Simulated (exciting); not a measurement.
# Electron–core-hole interaction in the F K spectrum of MgF2, part 2 of 2

How far do the exchange and direct terms reshape the F K edge of MgF2?

exciting sodium; X-ray absorption, core-level Bethe-Salpeter equation, exchange and statically screened direct term, Tamm-Dancoff, all-electron LAPW+lo LDA.

So far. Step 6 (Exchange alone): Maxima (height): 6.9 eV (0.64), 8.4 eV (0.73), 11.5 eV (0.47) and 15.5 eV (0.19). Against the independent-particle run the r.m.s. difference is 2 %. Step 7 (Direct term alone): Maxima (height): 0.5 eV (1.01) and 1.3 eV (1.01). The spectrum differs from the singlet run by 3 % r.m.s.

**8. Coarser mesh**

Changed against the first singlet run: k mesh from 3×3×3 to 2×2×2.

The input, input.xml:

```
<input>
  <title>MgF2</title>
  <structure speciespath="." autormt="false" epslat="1.0e-5">
    <crystal>
      <basevect>8.9979309408 0.0000000000 0.0000000000</basevect>
      <basevect>0.0000000000 8.9979309408 0.0000000000</basevect>
      <basevect>0.0000000000 0.0000000000 8.9979309408</basevect>
    </crystal>
    <species speciesfile="Mg.xml" rmt="2.068">
      <atom coord="0.0000000000 0.5000000000 0.5000000000"/>
      <atom coord="0.5000000000 0.5000000000 0.0000000000"/>
      <atom coord="0.5000000000 0.0000000000 0.5000000000"/>
      <atom coord="0.0000000000 0.0000000000 0.0000000000"/>
    </species>
    <species speciesfile="F.xml" rmt="1.499">
      <atom coord="0.3451000000 0.1549000000 0.8451000000"/>
      <atom coord="0.1549000000 0.8451000000 0.3451000000"/>
      <atom coord="0.8451000000 0.3451000000 0.1549000000"/>
      <atom coord="0.6549000000 0.6549000000 0.6549000000"/>
      <atom coord="0.6549000000 0.8451000000 0.1549000000"/>
      <atom coord="0.8451000000 0.1549000000 0.6549000000"/>
      <atom coord="0.1549000000 0.6549000000 0.8451000000"/>
      <atom coord="0.3451000000 0.3451000000 0.3451000000"/>
    </species>
  </structure>
  <groundstate do="skip" xctype="LDA_PW" ngridk="3 3 3" rgkmax="6.5" gmaxvr="14" nempty="8" swidth="0.001" maxscl="100" epsengy="1e-5"/>
  <xs xstype="BSE" ngridk="2 2 2" ngridq="2 2 2" vkloff="0.097 0.273 0.493" rgkmax="6.5" nempty="41" gqmax="3" lmaxapwwf="5" lmaxemat="2" broad="0.01654" tevout="true">
    <energywindow intv="23.610 25.227" points="439"/>
    <screening screentype="full" nempty="68"/>
    <BSE xas="true" xasspecies="2" xasatom="1" xasedge="K" bsetype="singlet" nstlxas="1 37"/>
    <qpointset>
      <qpoint>0 0 0</qpoint>
    </qpointset>
    <plan>
      <doonly task="xsgeneigvec"/>
      <doonly task="writepmatxs"/>
      <doonly task="scrgeneigvec"/>
      <doonly task="scrwritepmat"/>
      <doonly task="screen"/>
      <doonly task="scrcoulint"/>
      <doonly task="exccoulint"/>
    </plan>
  </xs>
</input>
```

The input, input.xml for the last start (plan only):

```
  <plan>
    <doonly task="bse"/>
  </plan>
```

Command:

```console
$ OMP_NUM_THREADS=1 mpirun -n 2 exciting
$ OMP_NUM_THREADS=2 exciting
```

Numbers of over 12 decimals in the logs are rounded to 6 here.

The program printed:

```text
| EXCITING SODIUM started for task xsgeneigvec ( 301)                          =
One-shot GS runs for BSE calculations
One-shot GS runs for k+qmt/2 grids
Info(xsgeneigvec): Generating eigenvectors for Q-point      1
Info(xsgeneigvec): Generation of eigenvectors finished
| EXCITING SODIUM started for task writepmatxs ( 320)                          =
Info(writepmatxs): Momentum matrix elements finished
| EXCITING SODIUM started for task scrgeneigvec ( 401)                         =
One-shot GS runs for BSE calculations
One-shot GS runs for k+qmt/2 grids
[...]
Info(setup_bse_block): Setting up RR part of hamiltonian
Info(setup_bse_block): Singlet spin state
Info(bse): Diagonalizing RR Hamiltonian (TDA)
Info(bse): Invoking Lapack routine ZHEEVR
       592 eigen solutions found in the interval:
         i1=       1 i2=     592
Info(bse): Writing excition energies and oscillator strengths to text file.
Info(makespectrum_dist): Making spectrum using formula for coupling with time reversed AR basis.
Info(makespectrum_dist): Using formalism for vanishing momentum transfer.
Info(writederived): Writing quantities derived from the macroscopic dielectric function.
Info(bselauncher): Spectrum finished for iqmt=  1
Info(bselauncher): All done for BSE type singlet
```

Wall time 6.3 min (2 MPI ranks of Arm Neoverse V2, shared host).

Wall time by task: xsgeneigvec 15 s, writepmatxs 6.8 s, scrgeneigvec 15 s, scrwritepmat 6.7 s, screen 85 s, scrcoulint 56 s, exccoulint 3.2 min, bse 0.78 s.

These settings are cheaper. The spectrum differs from the singlet run by 6 % r.m.s. The first bright state moves from -0.68 to -0.76 eV. The lowest bare transition of this run lies at 0.95 eV, against 0.45. A coarse mesh samples few band energies, and it inflates the long-range part of the attraction.

```tsv
E (eV)	first run	this run
-4.0	0.03	0.03
-3.0	0.04	0.04
-2.0	0.08	0.09
-1.0	0.26	0.28
0.0	0.85	0.73
1.0	0.95	0.98
2.0	0.80	0.76
3.0	0.66	0.70
4.0	0.49	0.51
5.0	0.45	0.44
6.0	0.39	0.41
7.0	0.31	0.30
8.0	0.21	0.22
9.0	0.17	0.19
10.0	0.15	0.14
11.0	0.10	0.10
12.0	0.08	0.08
13.0	0.08	0.09
14.0	0.11	0.10
15.0	0.11	0.12
16.0	0.12	0.14
17.0	0.13	0.12
```

**9. From independent particles to the full kernel**

```tsv
level	curve passes 0.15 (eV)	highest maximum (eV)	its height
IP	2.8	8.3	0.73
RPA	2.9	8.4	0.73
direct only	-1.4	1.3	1.01
singlet	-1.4	1.3	1.00
```

```tsv
E (eV)	IP	RPA	direct only	singlet
-4.0	0.01	0.01	0.03	0.03
-3.0	0.01	0.01	0.04	0.04
-2.0	0.01	0.01	0.09	0.08
-1.0	0.01	0.01	0.27	0.26
0.0	0.02	0.02	0.89	0.85
1.0	0.05	0.05	0.96	0.95
2.0	0.10	0.09	0.79	0.80
3.0	0.17	0.17	0.65	0.66
4.0	0.26	0.25	0.48	0.49
5.0	0.40	0.38	0.44	0.45
6.0	0.52	0.51	0.38	0.39
7.0	0.65	0.64	0.30	0.31
8.0	0.70	0.70	0.21	0.21
9.0	0.64	0.65	0.17	0.17
10.0	0.50	0.51	0.15	0.15
11.0	0.43	0.44	0.10	0.10
12.0	0.43	0.44	0.08	0.08
13.0	0.35	0.36	0.08	0.08
14.0	0.17	0.17	0.11	0.11
15.0	0.18	0.18	0.11	0.11
16.0	0.16	0.16	0.12	0.12
17.0	0.13	0.13	0.13	0.13
```

**10. Results**

| Item | Value |
| --- | --- |
| absorber and edge | F K, atom 5 |
| surroundings | 3 Mg at 1.95 Å (trigonal planar, site symmetry 3) |
| first bright state | -0.68 eV from the Kohn–Sham onset, on this mesh |
| highest maximum | 1.3 eV |
| cost of the BSE run | 24 min on 2 MPI ranks of Arm Neoverse V2, shared host; the last task ran on as many threads |

In words: Is a core exciton bound? Yes on this mesh: the first bright state (over 5 % of the brightest) lies at -0.68 eV from the Kohn–Sham onset and at -1.12 eV from the lowest bare transition of its own mesh; weaker or dark states reach down to -1.77 eV. Exchange alone changes the independent-particle spectrum by 1.9 % r.m.s. Leaving exchange out of the full kernel changes the spectrum by 3 % r.m.s. Binding energies aren't converged on 27 k points, and fine structure above the first lines is partly noise of the mesh. The kernel cutoff is low for a compact core orbital, so the effect of exchange is a lower bound. The zero comes from the unshifted 3×3×3 ground-state mesh; it is exact only where the band minimum lies on that mesh. The Kohn–Sham onset, 654 eV, is no photon energy: the scale needs a rigid shift. Bands and screening come from semilocal DFT, whose small gap overscreens. Vibrations and energy-dependent lifetimes are left out. The structure is a published determination, not relaxed.

[Banner, clock and machine lines of the logs are left out without a mark of their own.]

[Logs are printed without paths, hosts, clocks, repeated set-up lines and the standing remarks that a program may print on its own settings, such as how far it seeks lower states.]

[Hosts, paths, dates, database ids (printed as entryN), source tags and the programs' standing remarks are cut or masked in the printed files.]
